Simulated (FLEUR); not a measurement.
# Does Co3Sn2S2 carry moments in FLEUR?

Aim: find out whether Co3Sn2S2 carries moments when they start parallel, and what they gain.

Method: PBE; all-electron FLAPW, Dirac cores, scalar-relativistic bands, in FLEUR MaX-R8.1.

## 1. The structure

It takes space group R-3m (No. 166, trigonal). The conventional cell has a = 5.357 Å, b = 5.357 Å, c = 13.127 Å, α = 90.00°, β = 90.00°, γ = 120.00°. Nearest to Co lie 2 S at 2.17 Å. Nearest to Sn lie 6 Co at 2.68 Å and 2 S at 2.85 Å. Nearest to Sn lie 6 Co at 2.68 Å and 6 S at 3.16 Å. Nearest to S lie 3 Co at 2.17 Å and 4 Sn at 2.85 to 3.16 Å. Farther neighbours and most contacts between anions are not listed.

As a file:

```cif
data_structure
_symmetry_space_group_name_H-M 'P 1'
_symmetry_Int_Tables_number 1
_cell_length_a 5.3586
_cell_length_b 5.3586
_cell_length_c 5.3586
_cell_angle_alpha 59.985
_cell_angle_beta 59.985
_cell_angle_gamma 59.985
_cell_volume 108.77
loop_
_atom_site_label
_atom_site_type_symbol
_atom_site_fract_x
_atom_site_fract_y
_atom_site_fract_z
_atom_site_occupancy
Co1 Co 0.00000 0.00000 0.50000 1
Co2 Co 0.50000 0.00000 0.00000 1
Co3 Co 0.00000 0.50000 0.00000 1
Sn4 Sn 0.50000 0.50000 0.50000 1
Sn5 Sn 0.00000 0.00000 0.00000 1
S6 S 0.28300 0.28300 0.28300 1
S7 S 0.71700 0.71700 0.71700 1
```

## 2. Start 1: ferro +++

The parallel start is the test of whether parallel moments hold.

inpgen writes inp.xml from crystal.txt; cutoffs, mixing, functional, smearing and local orbitals are then set in the file. The k list default-1 (kpts.xml, not shown) is a Γ-centred 8×8×8 mesh; where the ranks do not divide the number of points, some are split in two of half the weight.

inp.xml

```
<?xml version="1.0" encoding="UTF-8" standalone="no"?>
<fleurInput fleurInputVersion="0.39">
   <comment>
      Co3Sn2S2
   </comment>
   <calculationSetup>
      <cutoffs Kmax="4.4" Gmax="13.2" GmaxXC="13.2" numbands="0"/>
      <scfLoop itmax="90" minDistance="0.00002" maxIterBroyd="15" imix="Anderson" alpha="0.05" precondParam="0.0" spinf="2.0" sdNocoIR="T"/>
      <coreElectrons ctail="T" frcor="F" kcrel="0" coretail_lmax="0"/>
      <xcFunctional name="pbe" relativisticCorrections="F"/>
      <magnetism jspins="2"/>
      <soc l_soc="F" theta="0.0" phi="0.0" spav="F"/>
      <expertModes spex="0" secvar="F"/>
      <geometryOptimization l_f="F" forcealpha="1.0" forcemix="BFGS" epsdisp="0.00001" epsforce="0.00001"/>
      <ldaU l_linMix="F" mixParam="0.05" spinf="1.0"/>
   </calculationSetup>
   <cell>
      <bzIntegration valenceElectrons="91.0" mode="hist" fermiSmearingEnergy="0.00183747">
         <kPointListSelection listName="default-1"/>
         <xi:include xmlns:xi="http://www.w3.org/2001/XInclude" href="kpts.xml"> </xi:include>
      </bzIntegration>
      <xi:include xmlns:xi="http://www.w3.org/2001/XInclude" href="sym.xml"> </xi:include>
      <bulkLattice scale="1.0">
         <bravaisMatrix>
            <row-1>    5.0619999213542934     2.9225470171889110     8.2690635760435764</row-1>
            <row-2>   -5.0619999213542934     2.9225470171889110     8.2690635760435764</row-2>
            <row-3>    0.0000000000000000    -5.8450940344912050     8.2690635759868840</row-3>
         </bravaisMatrix>
      </bulkLattice>
   </cell>
   <atomSpecies>
      <species name="Cobalt (Co2.000" element="Co" atomicNumber="27">
         <mtSphere radius="2.42" gridPoints="801" logIncrement="0.015"/>
         <atomicCutoffs lmax="10" lnonsphr="8"/>
         <electronConfig flipSpins="F">
            <coreConfig>(1s1/2) (2s1/2) (2p1/2) (2p3/2)</coreConfig>
            <valenceConfig>(3s1/2) (3p1/2) (3p3/2) (4s1/2) (3d3/2) (3d5/2)</valenceConfig>
            <stateOccupation state="(3d3/2)" spinUp="1.5" spinDown="1.3"/>
            <stateOccupation state="(3d5/2)" spinUp="3.0" spinDown="1.2"/>
         </electronConfig>
         <energyParameters s="4" p="4" d="3" f="4"/>
         <lo type="SCLO" l="0" n="3" eDeriv="0"/>
         <lo type="SCLO" l="1" n="3" eDeriv="0"/>
      </species>
      <species name="Tin (Sn)" element="Sn" atomicNumber="50">
         <mtSphere radius="2.51" gridPoints="829" logIncrement="0.016"/>
         <atomicCutoffs lmax="10" lnonsphr="8"/>
         <electronConfig flipSpins="F">
            <coreConfig>(1s1/2) (2s1/2) (2p1/2) (2p3/2) (3s1/2) (3p1/2) (3p3/2) (4s1/2) (3d3/2) (3d5/2) (4p1/2) (4p3/2)</coreConfig>
            <valenceConfig>(5s1/2) (4d3/2) (4d5/2) (5p1/2) (5p3/2)</valenceConfig>
            <stateOccupation state="(5p1/2)" spinUp="0.333333" spinDown="0.333333"/>
            <stateOccupation state="(5p3/2)" spinUp="0.666667" spinDown="0.666667"/>
         </electronConfig>
         <energyParameters s="5" p="5" d="5" f="4"/>
         <lo type="SCLO" l="2" n="4" eDeriv="0"/>
      </species>
      <species name="Sulfur (S)" element="S" atomicNumber="16">
         <mtSphere radius="1.58" gridPoints="523" logIncrement="0.022"/>
         <atomicCutoffs lmax="6" lnonsphr="4"/>
         <electronConfig flipSpins="F">
            <coreConfig>(1s1/2) (2s1/2) (2p1/2) (2p3/2)</coreConfig>
            <valenceConfig>(3s1/2) (3p1/2) (3p3/2)</valenceConfig>
            <stateOccupation state="(3p1/2)" spinUp="0.666667" spinDown="0.666667"/>
            <stateOccupation state="(3p3/2)" spinUp="1.333333" spinDown="1.333333"/>
         </electronConfig>
         <energyParameters s="3" p="3" d="3" f="4"/>
      </species>
   </atomSpecies>
   <atomGroups>
      <atomGroup species="Cobalt (Co2.000">
         <relPos label="                   1">.0000000000 .0000000000 1.000/2.000</relPos>
         <relPos label="                   2">1.000/2.000 .0000000000 .0000000000</relPos>
         <relPos label="                   3">.0000000000 1.000/2.000 .0000000000</relPos>
         <force calculate="T" relaxXYZ="TTT"/>
      </atomGroup>
      <atomGroup species="Tin (Sn)">
         <relPos label="                   4">1.000/2.000 1.000/2.000 1.000/2.000</relPos>
         <force calculate="T" relaxXYZ="TTT"/>
      </atomGroup>
      <atomGroup species="Tin (Sn)">
         <relPos label="                   5">.0000000000 .0000000000 .0000000000</relPos>
         <force calculate="T" relaxXYZ="TTT"/>
      </atomGroup>
      <atomGroup species="Sulfur (S)">
         <relPos label="                   6">.2830000000 .2830000000 .2830000000</relPos>
         <relPos label="                   7">-.2830000000 -.2830000000 -.2830000000</relPos>
         <force calculate="T" relaxXYZ="TTT"/>
      </atomGroup>
   </atomGroups>
   <output dos="F" band="F" slice="F">
      <bandDOS minEnergy="-.5*Htr" maxEnergy="0.5*Htr" sigma="0.015" storeEVData="T"/>
      <plotting iplot="0" polar="F">
         <plot TwoD="T" vec1="  1.0  0.0  0.0" vec2="  0.0  1.0  0.0" vec3="  0.0  0.0  1.0" zero="  0.0  0.0  0.0" file="plot"/>
      </plotting>
      <moessbauerParams electricFieldGradient="F" isomerShift="F" coreHyperfine="F" valenceHyperfine="F"/>
   </output>
</fleurInput>
```

crystal.txt

```
Co3Sn2S2
&input film=F cartesian=F /
2.67869500001  1.54654527931  4.37580000001
-2.67869500001  1.54654527931  4.37580000001
0.00000000000  -3.09309055868  4.37579999998
1.8897261246
1.0 1.0 1.0

7
27 0.00000000000  0.00000000000  0.50000000000 : 2.000
27 0.50000000000  0.00000000000  0.00000000000 : 2.000
27 0.00000000000  0.50000000000  0.00000000000 : 2.000
50 0.50000000000  0.50000000000  0.50000000000
50 0.00000000000  0.00000000000  0.00000000000
16 0.28300000000  0.28300000000  0.28300000000
16 0.71700000000  0.71700000000  0.71700000000

&kpt div1=8 div2=8 div3=8 gamma=T /
```

On the command line:

```sh
> OMP_NUM_THREADS=1 inpgen -f crystal.txt > inpgen.log  # inp.xml is then edited as shown
> OMP_NUM_THREADS=1 mpirun -n 4 fleur_MPI > fleur.log
```

Output:

```text
Welcome to FLEUR        (www.flapw.de)
      MaX-Release 8.1          (www.max-centre.eu)

 ========== k-point set info ==========
 Selected k-point list: default-1
 k-point list type: mesh
 0 x 0 x 0
 Number of k points: 68

 ------------Calculation Setup---------------------------
 Number of MPI-tasks      :            4
 Number of PE/node        :            4
 Number of OMP-threads    :            1
 k-points in parallel     :            4
 pe's per k-point         :            1
 No of k-point loops      :           17
 Eigenvalue solver        :       lapack
 Number of basis functions:         1137
 Approximate size of matrices (H+S) per k-point:         0.019 GB
 --------------------------------------------------------
 Iteration:     1   Distance:      27.07179273 me/bohr^3
 Iteration:     2   Distance:      22.96913961 me/bohr^3
 Iteration:     3   Distance:      15.15129901 me/bohr^3
 Iteration:     4   Distance:      15.69466212 me/bohr^3
 Iteration:     5   Distance:       9.83852214 me/bohr^3
 Iteration:     6   Distance:       9.94162003 me/bohr^3
 Iteration:     7   Distance:       6.47797345 me/bohr^3
 Iteration:     8   Distance:       6.38688722 me/bohr^3
 Iteration:     9   Distance:       3.80156077 me/bohr^3
 Iteration:    10   Distance:       4.74848947 me/bohr^3
[... 14 iterations left out ...]
 Iteration:    25   Distance:       0.00151840 me/bohr^3
 Iteration:    26   Distance:       0.00086247 me/bohr^3
 Iteration:    27   Distance:       0.00029679 me/bohr^3
 Iteration:    28   Distance:       0.00033645 me/bohr^3
 Iteration:    29   Distance:       0.00018601 me/bohr^3
 Iteration:    30   Distance:       0.00016804 me/bohr^3
 Iteration:    31   Distance:       0.00011618 me/bohr^3
 Iteration:    32   Distance:       0.00006817 me/bohr^3
 Iteration:    33   Distance:       0.00003720 me/bohr^3
 Iteration:    34   Distance:       0.00001757 me/bohr^3

 ********************************************************************
 Run finished successfully
 Stop message:
   all done
 ********************************************************************

--- out.xml (last complete iteration) ---
<iteration numberForCurrentRun="   34" overallNumber="   34">
         [... left out ...]
         <bandgap value="0.0098010008" units="eV"/>
         <sumValenceSingleParticleEnergies value="-49.0487056856" units="Htr"/>
         <FermiEnergy value="0.3682427398" units="Htr"/>
         <valenceDensity>
            <mtCharges spin="1">
               <mtCharge atomType="1" total="8.4763272" s="1.2135673" p="3.2769014" d="3.9540261" f="0.0241717"/>
               <mtCharge atomType="2" total="5.9695324" s="0.5387347" p="0.4262609" d="4.9836859" f="0.0168249"/>
               <mtCharge atomType="3" total="5.9526115" s="0.5325968" p="0.4187743" d="4.9810876" f="0.0162950"/>
               <mtCharge atomType="4" total="1.1931230" s="0.4544969" p="0.7146587" d="0.0226603" f="0.0011495"/>
            </mtCharges>
            <mtCharges spin="2">
               <mtCharge atomType="1" total="8.1344817" s="1.2138336" p="3.2842927" d="3.6048292" f="0.0238426"/>
               <mtCharge atomType="2" total="5.9788496" s="0.5240420" p="0.4472328" d="4.9864393" f="0.0171719"/>
               <mtCharge atomType="3" total="5.9682867" s="0.5263826" p="0.4369016" d="4.9841792" f="0.0169646"/>
               <mtCharge atomType="4" total="1.1879384" s="0.4549876" p="0.7085154" d="0.0231238" f="0.0011611"/>
            </mtCharges>
            <spinDependentCharge spin="1" total="45.9824598" interstitial="6.2450883" mtSpheres="39.7373715"/>
            <spinDependentCharge spin="2" total="45.0175402" interstitial="6.2910820" mtSpheres="38.7264582"/>
            <totalCharge value="91.0000000000"/>
         </valenceDensity>
         [... left out ...]
         <allElectronCharges>
            <spinDependentCharge spin="1" total="106.9824598" interstitial="6.2513607" mtSpheres="100.7310991"/>
            <spinDependentCharge spin="2" total="106.0175402" interstitial="6.2973560" mtSpheres="99.7201842"/>
            <totalCharge value="212.9999999492"/>
         </allElectronCharges>
         <magneticMomentsInMTSpheres units="muBohr">
            <globalMagMoment atomType="1" vec="0.00000   0.00000   0.34185"/>
            <localMagMoment atomType="1" vec="0.00000   0.00000   0.34185"/>
            <globalMagMoment atomType="2" vec="0.00000   0.00000  -0.00932"/>
            <localMagMoment atomType="2" vec="0.00000   0.00000  -0.00932"/>
            <globalMagMoment atomType="3" vec="0.00000   0.00000  -0.01567"/>
            <localMagMoment atomType="3" vec="0.00000   0.00000  -0.01567"/>
            <globalMagMoment atomType="4" vec="0.00000   0.00000   0.00518"/>
            <localMagMoment atomType="4" vec="0.00000   0.00000   0.00518"/>
         </magneticMomentsInMTSpheres>
         <moessbauerParams unitsHFF="kG" unitsIS="e/bohr^3" unitsEFG="Htr/bohr^2">
         </moessbauerParams>
         <totalEnergy value="   -17337.1906675950" units="Htr">
            <sumOfEigenvalues value="   -10295.3963531772">
               <coreElectrons value="-10246.3476474915"/>
               <valenceElectrons value="-49.0487056856"/>
            </sumOfEigenvalues>
            <densityCoulombPotentialIntegral value="-27621.5248337691"/>
            <densityEffectivePotentialIntegral value="-28352.3478500702"/>
            <chargeDenXCDenIntegral value="-561.3711495742"/>
            <FockExchangeEnergyValence value="0.0000000000"/>
            <FockExchangeEnergyCore value="0.0000000000"/>
            <atomTypeDependentContributions atomType="1">
               <electronNucleiInteractionDifferentMTs value="5016.3459643894"/>
               <MadelungTerm value="-19.8432203292"/>
            </atomTypeDependentContributions>
            <atomTypeDependentContributions atomType="2">
               <electronNucleiInteractionDifferentMTs value="7485.2193616013"/>
               <MadelungTerm value="-27.5420944942"/>
            </atomTypeDependentContributions>
            <atomTypeDependentContributions atomType="3">
               <electronNucleiInteractionDifferentMTs value="7484.8689143244"/>
               <MadelungTerm value="-27.7754203436"/>
            </atomTypeDependentContributions>
            <atomTypeDependentContributions atomType="4">
               <electronNucleiInteractionDifferentMTs value="926.2876248376"/>
               <MadelungTerm value="-34.1259977096"/>
            </atomTypeDependentContributions>
            <tkbTimesEntropy value="0.0008649002"/>
            <freeEnergy value="-17337.1915324952"/>
            <extrapolationTo0K value="-17337.1911000451"/>
         </totalEnergy>
         <densityConvergence units="me/bohr^3">
            <chargeDensity spin="1" distance="0.0000086789"/>
            <chargeDensity spin="2" distance="0.0000106176"/>
            <overallChargeDensity distance="0.0000082043"/>
            <spinDensity distance="0.0000175727"/>
         </densityConvergence>
      </iteration>
```

Wall time 11 min (4 MPI ranks of Intel Xeon Platinum 8559C (Emerald Rapids), shared host); peak memory 0.68 GiB; 44 min of CPU time.

Spin moment in the muffin-tin sphere by atom:

```
atom  spin moment in the muffin-tin sphere (μB)
 Co1                                      0.342
 Co2                                      0.342
 Co3                                      0.342
 Sn4                                     -0.009
 Sn5                                     -0.016
  S6                                      0.005
  S7                                      0.005
```

This step gave:

```yaml
free_energy: -471769.0152 eV
program_s_band_gap_on_this_mesh_in_a_metal_only_a_level_spacing: 0.009801 eV
magnetization: 0.9649 μB
final_state: ferromagnetic
```

After 34 cycles the largest moment stands at 0.342 μB.

(Continued in part 2 of 2.)

[Logs and program files are shortened in this print: banners, set-up blocks, solver, clock and traceback lines can be left out without a mark of their own.]

[Logs are printed without paths, hosts, clocks, repeated set-up lines and the standing remarks that a program may print on its own settings, such as how far it seeks lower states.]

[Hosts, paths, dates, database ids (printed as entryN), source tags and the programs' standing remarks are cut or masked in the printed files.]

[Where a cell is said to come from a database of computed structures, the database is the Materials Project.]
